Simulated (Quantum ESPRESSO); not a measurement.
# Li2O (Fm-3m): phonons by level of theory, part 3 of 7

Wanted: the same phonon run on Li2O (Fm-3m) at several levels.

Quantum ESPRESSO 7.5; DFT LDA, scalar-relativistic, plane waves, PseudoDojo norm-conserving pseudopotentials.

So far, mean static dielectric tensor (ions relaxed, fixed cell): step 6 (zone-centre analysis) 6.89.

## (8) Relaxing the cell and atoms, PBE, PseudoDojo NC

Each level has its own equilibrium cell, and frequencies belong to that cell.

The potential files change with the level, under the same file names as before.

This step: DFT PBE, scalar-relativistic, plane waves, PseudoDojo norm-conserving pseudopotentials (Quantum ESPRESSO 7.5).

The input, relax.in:

```
&control
   calculation = 'vc-relax'
   prefix = 'x'
   outdir = './tmp'
   pseudo_dir = './pseudo'
   tprnfor = .true.
   tstress = .true.
   forc_conv_thr = 2.0d-05
   etot_conv_thr = 1.0d-07
   nstep = 40
/
&system
   ibrav = 2
   celldm(1) = 8.48694085
   nat = 3
   ntyp = 2
   ecutwfc = 101
   occupations = 'fixed'
   nbnd = 8
/
&electrons
   conv_thr = 1.0d-11
   mixing_beta = 0.7
   electron_maxstep = 100
/
&ions
/
&cell
   press_conv_thr = 0.2
/
ATOMIC_SPECIES
 Li      6.9400  Li.upf
 O      15.9990  O.upf
ATOMIC_POSITIONS crystal
 Li     0.750000000   0.750000000   0.750000000
 Li     0.250000000   0.250000000   0.250000000
 O      0.000000000   0.000000000   0.000000000
K_POINTS automatic
 10 10 10 0 0 0
```

Run with:

```sh
> OMP_NUM_THREADS=1 mpirun -n 4 pw.x -nk 4 -in relax.in > relax.out
```

Log:

```text
[banners, grids, parts of the stress and lines that vanish by symmetry left out]
[banner, memory and clock lines left out]
Program PWSCF v.7.5

[...]
kinetic-energy cutoff     =     101.0000  Ry
     charge density cutoff     =     404.0000  Ry
     scf convergence threshold =      1.0E-11
[...]
energy convergence thresh.=      1.0E-07
     force convergence thresh. =      2.0E-05
     press convergence thresh. =      2.0E-01
     Exchange-correlation= PBE
                           (   1   4   3   4   0   0   0)
[...]
48 Sym. Ops., with inversion, found
[...]
number of k points=    47
[...]
End of self-consistent calculation
[...]
highest occupied, lowest unoccupied level (ev):     3.3962    8.5703
!    total energy              =     -62.13551475 Ry
[...]
convergence has been achieved in  10 iterations
[...]
charge density cutoff     =     404.0000  Ry
     scf convergence threshold =      1.0E-13
[...]
press convergence thresh. =      2.0E-01
     Exchange-correlation= PBE
                           (   1   4   3   4   0   0   0)
[...]
48 Sym. Ops., with inversion, found
[...]
number of k points=    47
[...]
End of self-consistent calculation
[...]
highest occupied, lowest unoccupied level (ev):     2.7879    7.7904
!    total energy              =     -62.13908842 Ry
[...]
convergence has been achieved in  12 iterations
[...]
atom    1 type  1   force =    -0.00000000   -0.00000000    0.00000000
     atom    2 type  1   force =     0.00000000    0.00000000   -0.00000000
     atom    3 type  2   force =    -0.00000000   -0.00000000   -0.00000000
     Total force =     0.000000     Total SCF correction =     0.000000
[...]
total   stress  (Ry/bohr**3)                   (kbar)     P=        0.02
[...]
XML data file, charge density, pseudopotentials, collected wavefunctions
```

Run time: 19 s. Hardware: 4 MPI ranks of Arm Neoverse V2, shared host; 77 s of CPU time.

Relaxation path:

| step | energy less that of the first step (eV) | largest force (eV/Å) | pressure (GPa) | volume (Å³) |
| --- | --- | --- | --- | --- |
| 1 | 0.0000 | 0.0000 | 8.17 | 22.65 |
| 2 | -0.0357 | 0.0000 | 3.93 | 23.60 |
| 3 | -0.0484 | 0.0000 | 0.42 | 24.56 |
| 4 | -0.0485 | 0.0000 | 0.03 | 24.68 |
| 5 | -0.0486 | 0.0000 | 0.00 | 24.69 |
| 6 | -0.0486 | 0.0000 | 0.00 | 24.69 |

| conventional cell, symmetrised | before | after | change |
| --- | --- | --- | --- |
| a (Å) | 4.491 | 4.622 | +2.9 % |
| b (Å) | 4.491 | 4.622 | +2.9 % |
| c (Å) | 4.491 | 4.622 | +2.9 % |
| volume (Å³/atom) | 7.55 | 8.23 | +9.0 % |

Final coordinates:

```cif
data_structure
_symmetry_space_group_name_H-M 'P 1'
_symmetry_Int_Tables_number 1
_cell_length_a 3.2685
_cell_length_b 3.2685
_cell_length_c 3.2685
_cell_angle_alpha 60.000
_cell_angle_beta 60.000
_cell_angle_gamma 60.000
_cell_volume 24.69
loop_
_atom_site_label
_atom_site_type_symbol
_atom_site_fract_x
_atom_site_fract_y
_atom_site_fract_z
_atom_site_occupancy
Li1 Li 0.75000 0.75000 0.75000 1
Li2 Li 0.25000 0.25000 0.25000 1
O3 O 0.00000 0.00000 0.00000 1
```

This step gave:

```
volume per atom   : 8.230 Å³
pressure          : 0.002 GPa
gap on the k-mesh : 5.002 eV
```

The volume changes by +9.0 % from the cell with which this run began.

## (9) Self-consistent run for the response, PBE, PseudoDojo NC

The input, scf.in:

```
&control
   calculation = 'scf'
   prefix = 'x'
   outdir = './tmp'
   pseudo_dir = './pseudo'
   tprnfor = .true.
   tstress = .true.
/
&system
   ibrav = 2
   celldm(1) = 8.73505399
   nat = 3
   ntyp = 2
   ecutwfc = 84.0
   occupations = 'fixed'
   nbnd = 8
/
&electrons
   conv_thr = 1.0d-12
   mixing_beta = 0.7
   electron_maxstep = 100
/
ATOMIC_SPECIES
 Li      6.9400  Li.upf
 O      15.9990  O.upf
ATOMIC_POSITIONS crystal
 Li     0.750000000   0.750000000   0.750000000
 Li     0.250000000   0.250000000   0.250000000
 O      0.000000000   0.000000000   0.000000000
K_POINTS automatic
 12 12 12 0 0 0
```

Run with:

```sh
> OMP_NUM_THREADS=1 mpirun -n 4 pw.x -nk 4 -in scf.in > scf.out
```

Log:

```text
[banners, grids, parts of the stress and lines that vanish by symmetry left out]
[banner, memory and clock lines left out]
Program PWSCF v.7.5

[...]
kinetic-energy cutoff     =      84.0000  Ry
     charge density cutoff     =     336.0000  Ry
     scf convergence threshold =      1.0E-12
[...]
Exchange-correlation= PBE
                           (   1   4   3   4   0   0   0)
[...]
48 Sym. Ops., with inversion, found
[...]
number of k points=    72
[...]
End of self-consistent calculation
[...]
highest occupied, lowest unoccupied level (ev):     2.7879    7.7904
!    total energy              =     -62.13905637 Ry
[...]
convergence has been achieved in  12 iterations
[...]
atom    1 type  1   force =     0.00000000    0.00000000    0.00000000
     atom    2 type  1   force =    -0.00000000   -0.00000000   -0.00000000
     atom    3 type  2   force =     0.00000000    0.00000000    0.00000000
     Total force =     0.000000     Total SCF correction =     0.000000
[...]
total   stress  (Ry/bohr**3)                   (kbar)     P=       -0.28
[...]
XML data file, charge density, pseudopotentials, collected wavefunctions
```

The job ended after 6.3 s (4 MPI ranks; 25 s of CPU time).

This step gave:

| Item | Value |
| --- | --- |
| pressure | -0.02800 GPa |

## (10) Linear response at Γ, PBE, PseudoDojo NC

It starts from a fresh copy of the ground state of step 9.

The input, ph.in:

```
phonons
&inputph
   prefix = 'x'
   outdir = './tmp'
   fildyn = 'g.dyn'
   tr2_ph = 1.0d-18
   epsil = .true.
/
0.000000000000 0.000000000000 0.000000000000
```

Run with:

```sh
> OMP_NUM_THREADS=1 mpirun -n 4 ph.x -nk 4 -in ph.in > ph.out
```

Log:

```text
[banners, grids, parts of the stress and lines that vanish by symmetry left out]
[banner, memory and clock lines left out]
Program PHONON v.7.5

[...]
Exchange-correlation= PBE
                           (   1   4   3   4   0   0   0)
[...]
kinetic-energy cut-off    =      84.0000  Ry
     charge density cut-off    =     336.0000  Ry
     convergence threshold     =      1.0E-18
[...]
Exchange-correlation= PBE
                           (   1   4   3   4   0   0   0)
[...]
q = (   0.0000000   0.0000000   0.0000000 )
     49 Sym.Ops. (with q -> -q+G )
     G cutoff =  649.3977  (  17261 G-vectors)     FFT grid: ( 40, 40, 40)
     number of k points=    72
[...]
Mode symmetry, O_h (m-3m)  point group:
[...]
Dielectric constant
[...]
End of electric fields calculation
          Dielectric constant in cartesian axis
          (       2.903850235       0.000000000       0.000000000 )
[...]
Effective charges Sum: Mean:       -0.00016
[...]
Effective charges (d Force / dE) in cartesian axis with asr applied:
           atom    1  Li    Mean Z*:        0.90613
[...]
atom    2  Li    Mean Z*:        0.90613
[...]
atom    3  O     Mean Z*:       -1.81226
[...]
q = (    0.000000000   0.000000000   0.000000000 )
[...]
freq (    1) =       0.106646 [THz] =       3.557329 [cm-1]
     freq (    2) =       0.106646 [THz] =       3.557329 [cm-1]
     freq (    3) =       0.106646 [THz] =       3.557329 [cm-1]
     freq (    4) =      12.764533 [THz] =     425.778996 [cm-1]
     freq (    5) =      12.764533 [THz] =     425.778996 [cm-1]
     freq (    6) =      12.764533 [THz] =     425.778996 [cm-1]
     freq (    7) =      15.639031 [THz] =     521.661924 [cm-1]
     freq (    8) =      15.639031 [THz] =     521.661924 [cm-1]
     freq (    9) =      15.639031 [THz] =     521.661924 [cm-1]
[...]
Mode symmetry, O_h (m-3m)  point group:
     freq (   1-   3) =          3.6  [cm-1]   --> T_1u G_15  G_4- I
     freq (   4-   6) =        425.8  [cm-1]   --> T_1u G_15  G_4- I
     freq (   7-   9) =        521.7  [cm-1]   --> T_2g G_25' G_5+ R
```

It took 2.2 min on 4 MPI ranks; 8.7 min of CPU time.

This step gave:

```
miss of the charge sum rule                                       : 1.50e-4 e
largest acoustic frequency at the zone centre before the sum rule : 3.56 cm⁻¹
highest optical zone-centre mode (no LO-TO term)                  : 521.7 cm⁻¹
lowest optical zone-centre mode                                   : 425.8 cm⁻¹
mean high-frequency dielectric constant                           : 2.904
largest Born charge in size (third of the trace)                  : 1.812 e
```

Born charge (rows field, columns displacement), before the sum rule (e), principal values of the symmetric part by kind of site:

| atom | atoms with these values | low | middle | high | mean |
| --- | --- | --- | --- | --- | --- |
| Li1 | 2 | 0.91 | 0.91 | 0.91 | 0.91 |
| O3 | 1 | -1.81 | -1.81 | -1.81 | -1.81 |

In full for Li1:

```
0.91 0.00 0.00
0.00 0.91 0.00
0.00 0.00 0.91
```

The acoustic modes at Γ come out as far as 3.6 cm⁻¹ from zero, where they should vanish, a small numerical error; the Born charges miss their sum rule by 1.5e-4 e, which is good.

## (11) Zone-centre analysis, PBE, PseudoDojo NC

The input, dynmat.in:

```
&input
   fildyn = 'g.dyn'
   asr = 'simple'
   fileig = 'dynmat.eig'
   lperm = .true.
/
```

Run with:

```sh
> dynmat.x -in dynmat.in > dynmat.out
```

Log:

```text
[banners, grids, parts of the stress and lines that vanish by symmetry left out]
[banner, memory and clock lines left out]
Program DYNMAT v.7.5

     Reading Dynamical Matrix from file g.dyn
     ...Force constants read
     ...epsilon and Z* read
     A direction for q was not specified:TO-LO splitting will be absent

     Polarizability (A^3 units)
     multiply by 0.611764 for Clausius-Mossotti correction
         3.740788    0.000000    0.000000
         0.000000    3.740788   -0.000000
[...]
IR activities are in (D/A)^2/amu units

# mode   [cm-1]    [THz]      IR
    1     -0.00   -0.0000    0.0000
    2      0.00    0.0000    0.0000
[...]
8    521.78   15.6427    0.0000
    9    521.78   15.6427    0.0000

Electronic dielectric permittivity tensor (relative, adimensional)
[...]
... with zone-center polar mode contributions
[...]
-0.000000    7.761469   -0.000000
        -0.000000   -0.000000    7.761469

[end of the log left out, with the tail of the file of modes that dynmat.x writes under the same name]
```

Elapsed: 0.47 s, on 1 thread.

Numbers from this step:

```yaml
highest_optical_zone_centre_mode_no_lo_to_term: 521.8 cm⁻¹
mean_static_dielectric_constant: 7.761
```

Unit eigenvectors of the mass-weighted matrix after the sum rule; no LO-TO term. The modes at Γ (shares of kinetic energy by element, %):

| mode | frequency (cm⁻¹) | symmetry | Li % | O % |
| --- | --- | --- | --- | --- |
| 1 | 0.0 | acoustic | 46 | 54 |
| 2 | 0.0 | acoustic | 46 | 54 |
| 3 | 0.0 | acoustic | 46 | 54 |
| 4 | 425.8 | T1u | 54 | 46 |
| 5 | 425.8 | T1u | 54 | 46 |
| 6 | 425.8 | T1u | 54 | 46 |
| 7 | 521.8 | T2g | 100 | 0 |
| 8 | 521.8 | T2g | 100 | 0 |
| 9 | 521.8 | T2g | 100 | 0 |

Displacements in mode 5 (425.8 cm⁻¹), the largest set to 1:
```
Li1  0.00  0.00 -1.00
Li2  0.00  0.00 -1.00
O3   0.00  0.00  0.87
```

Displacements in mode 8 (521.8 cm⁻¹), the largest set to 1:
```
Li1  0.00  1.00  0.00
Li2  0.00 -1.00  0.00
O3   0.00  0.00  0.00
```

With PBE and PseudoDojo NC the highest optical mode lies at 522 cm⁻¹, -7.3 % from the first level, in a cell 9.0 % larger.

## (12) Check by a frozen phonon, PBE, PseudoDojo NC

The atoms are moved along one mode, by 0.015 Å at most in any Cartesian component, and the restoring forces give its frequency without the response code: a check of the response kernel of this functional.

The input, frozen.in:

```
&control
   calculation = 'scf'
   prefix = 'x'
   outdir = './tmp'
   pseudo_dir = './pseudo'
   tprnfor = .true.
/
&system
   ibrav = 2
   celldm(1) = 8.73505399
   nat = 3
   ntyp = 2
   ecutwfc = 84.0
   occupations = 'fixed'
   nbnd = 8
/
&electrons
   conv_thr = 1.0d-11
   mixing_beta = 0.7
   electron_maxstep = 100
/
ATOMIC_SPECIES
 Li      6.9400  Li.upf
 O      15.9990  O.upf
ATOMIC_POSITIONS crystal
 Li     0.753245073   0.753245073   0.746754927
 Li     0.246754927   0.246754927   0.253245073
 O      0.000000000   0.000000000   0.000000000
K_POINTS automatic
 12 12 12 0 0 0
```

Run with:

```sh
> OMP_NUM_THREADS=1 mpirun -n 4 pw.x -nk 4 -in frozen.in > frozen.out
```

Log:

```text
[banner, memory and clock lines left out]
Program PWSCF v.7.5

     G-vector sticks info

     bravais-lattice index     =            2
     lattice parameter (alat)  =       8.7351  a.u.
     unit-cell volume          =     166.6237 (a.u.)^3
     number of atoms/cell      =            3
     number of atomic types    =            2
     number of electrons       =        12.00
     number of Kohn-Sham states=            8
     kinetic-energy cutoff     =      84.0000  Ry
     charge density cutoff     =     336.0000  Ry
     scf convergence threshold =      1.0E-11
     mixing beta               =       0.7000
     number of iterations used =            8  plain     mixing
     Exchange-correlation= PBE
                           (   1   4   3   4   0   0   0)

     celldm(1)=   8.735054  celldm(2)=   0.000000  celldm(3)=   0.000000
     celldm(4)=   0.000000  celldm(5)=   0.000000  celldm(6)=   0.000000

     crystal axes: (cart. coord. in units of alat)
               a(1) = (  -0.500000   0.000000   0.500000 )
               a(2) = (   0.000000   0.500000   0.500000 )
               a(3) = (  -0.500000   0.500000   0.000000 )

     reciprocal axes: (cart. coord. in units 2 pi/alat)
               b(1) = ( -1.000000 -1.000000  1.000000 )
               b(2) = (  1.000000  1.000000  1.000000 )
               b(3) = ( -1.000000  1.000000 -1.000000 )

     PseudoPot. # 1 for Li read from file:
     ./pseudo/Li.upf
     Pseudo is Norm-conserving, Zval =  3.0
     Using radial grid of 1944 points,  4 beta functions with:
                l(1) =   0
                l(2) =   0
                l(3) =   1
                l(4) =   1

     PseudoPot. # 2 for O  read from file:
     ./pseudo/O.upf
     Pseudo is Norm-conserving + core correction, Zval =  6.0
     Using radial grid of  936 points,  5 beta functions with:
                l(1) =   0
                l(2) =   0
                l(3) =   1
                l(4) =   1
                l(5) =   2

     atomic species   valence    mass     pseudopotential
     Li                3.00     6.94000     Li( 1.00)
     O                 6.00    15.99900     O ( 1.00)

      8 Sym. Ops., with inversion, found

   Cartesian axes

     site n.     atom                  positions (alat units)
         1        Li     tau(   1) = (  -0.7500000   0.7500000   0.7532451  )
         2        Li     tau(   2) = (  -0.2500000   0.2500000   0.2467549  )
         3        O      tau(   3) = (   0.0000000   0.0000000   0.0000000  )

     number of k points=   280

     Number of k-points >= 100: set verbosity='high' to print them.

     Dense  grid:    17261 G-vectors     FFT dimensions: (  40,  40,  40)

     Initial potential from superposition of free atoms

     starting charge      11.9909, renormalised to      12.0000
     Starting wfcs are    8 randomized atomic wfcs

     per-process dynamical memory:    35.1 Mb

     Self-consistent Calculation

     iteration #  1     ecut=    84.00 Ry     beta= 0.70
     Davidson diagonalization with overlap
     ethr =  1.00E-02,  avg # of iterations =  4.4

     total energy              =     -61.92974956 Ry
     estimated scf accuracy    <       0.45924922 Ry

     iteration #  2     ecut=    84.00 Ry     beta= 0.70
     Davidson diagonalization with overlap
     ethr =  3.83E-03,  avg # of iterations =  2.1

     total energy              =     -62.02862134 Ry
     estimated scf accuracy    <       0.60626116 Ry

     iteration #  3     ecut=    84.00 Ry     beta= 0.70
     Davidson diagonalization with overlap
     ethr =  3.83E-03,  avg # of iterations =  2.0

     total energy              =     -62.13846801 Ry
     estimated scf accuracy    <       0.00264504 Ry

     iteration #  4     ecut=    84.00 Ry     beta= 0.70
     Davidson diagonalization with overlap
     ethr =  2.20E-05,  avg # of iterations =  4.1

     total energy              =     -62.13870278 Ry
     estimated scf accuracy    <       0.00152362 Ry

     iteration #  5     ecut=    84.00 Ry     beta= 0.70
     Davidson diagonalization with overlap
     ethr =  1.27E-05,  avg # of iterations =  2.1

     total energy              =     -62.13893727 Ry
     estimated scf accuracy    <       0.00000992 Ry

     iteration #  6     ecut=    84.00 Ry     beta= 0.70
     Davidson diagonalization with overlap
     ethr =  8.27E-08,  avg # of iterations =  3.1

     total energy              =     -62.13894090 Ry
     estimated scf accuracy    <       0.00000566 Ry

     iteration #  7     ecut=    84.00 Ry     beta= 0.70
     Davidson diagonalization with overlap
     ethr =  4.72E-08,  avg # of iterations =  1.8

     total energy              =     -62.13894139 Ry
     estimated scf accuracy    <       0.00000027 Ry

     iteration #  8     ecut=    84.00 Ry     beta= 0.70
     Davidson diagonalization with overlap
     ethr =  2.26E-09,  avg # of iterations =  2.0

     total energy              =     -62.13894148 Ry
     estimated scf accuracy    <       0.00000002 Ry

     iteration #  9     ecut=    84.00 Ry     beta= 0.70
     Davidson diagonalization with overlap
     ethr =  1.55E-10,  avg # of iterations =  1.0

     total energy              =     -62.13894147 Ry
     estimated scf accuracy    <          9.0E-09 Ry

     iteration # 10     ecut=    84.00 Ry     beta= 0.70
     Davidson diagonalization with overlap
     ethr =  7.53E-11,  avg # of iterations =  2.0

     total energy              =     -62.13894148 Ry
     estimated scf accuracy    <          1.6E-11 Ry

     iteration # 11     ecut=    84.00 Ry     beta= 0.70
     Davidson diagonalization with overlap
     ethr =  1.30E-13,  avg # of iterations =  3.1

     total energy              =     -62.13894148 Ry
     estimated scf accuracy    <          1.2E-11 Ry

     iteration # 12     ecut=    84.00 Ry     beta= 0.70
     Davidson diagonalization with overlap
     ethr =  1.00E-13,  avg # of iterations =  2.0

     End of self-consistent calculation

     Number of k-points >= 100: set verbosity='high' to print the bands.

     highest occupied, lowest unoccupied level (ev):     2.8158    7.7901

!    total energy              =     -62.13894148 Ry
     estimated scf accuracy    <          2.8E-13 Ry

     The total energy is the sum of the following terms:
     one-electron contribution =     -24.64083506 Ry
     hartree contribution      =      15.04858738 Ry
     xc contribution           =     -15.34893546 Ry
     ewald contribution        =     -37.19775835 Ry

     convergence has been achieved in  12 iterations

     Forces acting on atoms (cartesian axes, Ry/au):

     atom    1 type  1   force =     0.00000000    0.00000000   -0.00405507
     atom    2 type  1   force =    -0.00000000   -0.00000000    0.00405507
     atom    3 type  2   force =     0.00000000    0.00000000    0.00000000

     Total force =     0.005735     Total SCF correction =     0.000000

     XML data file, charge density, pseudopotentials, collected wavefunctions
```

Run time: 23 s. Hardware: 4 MPI ranks.

Read from the output:

```
gap on the k-mesh              : 4.974 eV
frequency from the forces      : 521.9 cm⁻¹
frequency from linear response : 521.8 cm⁻¹
```

The forces give 521.9 cm⁻¹ against 521.8 cm⁻¹ from linear response after the sum rule.

(Continued in part 4 of 7.)

[Host names and launcher messages were left out of these logs when they were recorded.]

[Logs are printed without paths, hosts, clocks, repeated set-up lines and the standing remarks that a program may print on its own settings, such as how far it seeks lower states.]

[Hosts, paths, dates, database ids (printed as entryN), source tags and the programs' standing remarks are cut or masked in the printed files.]
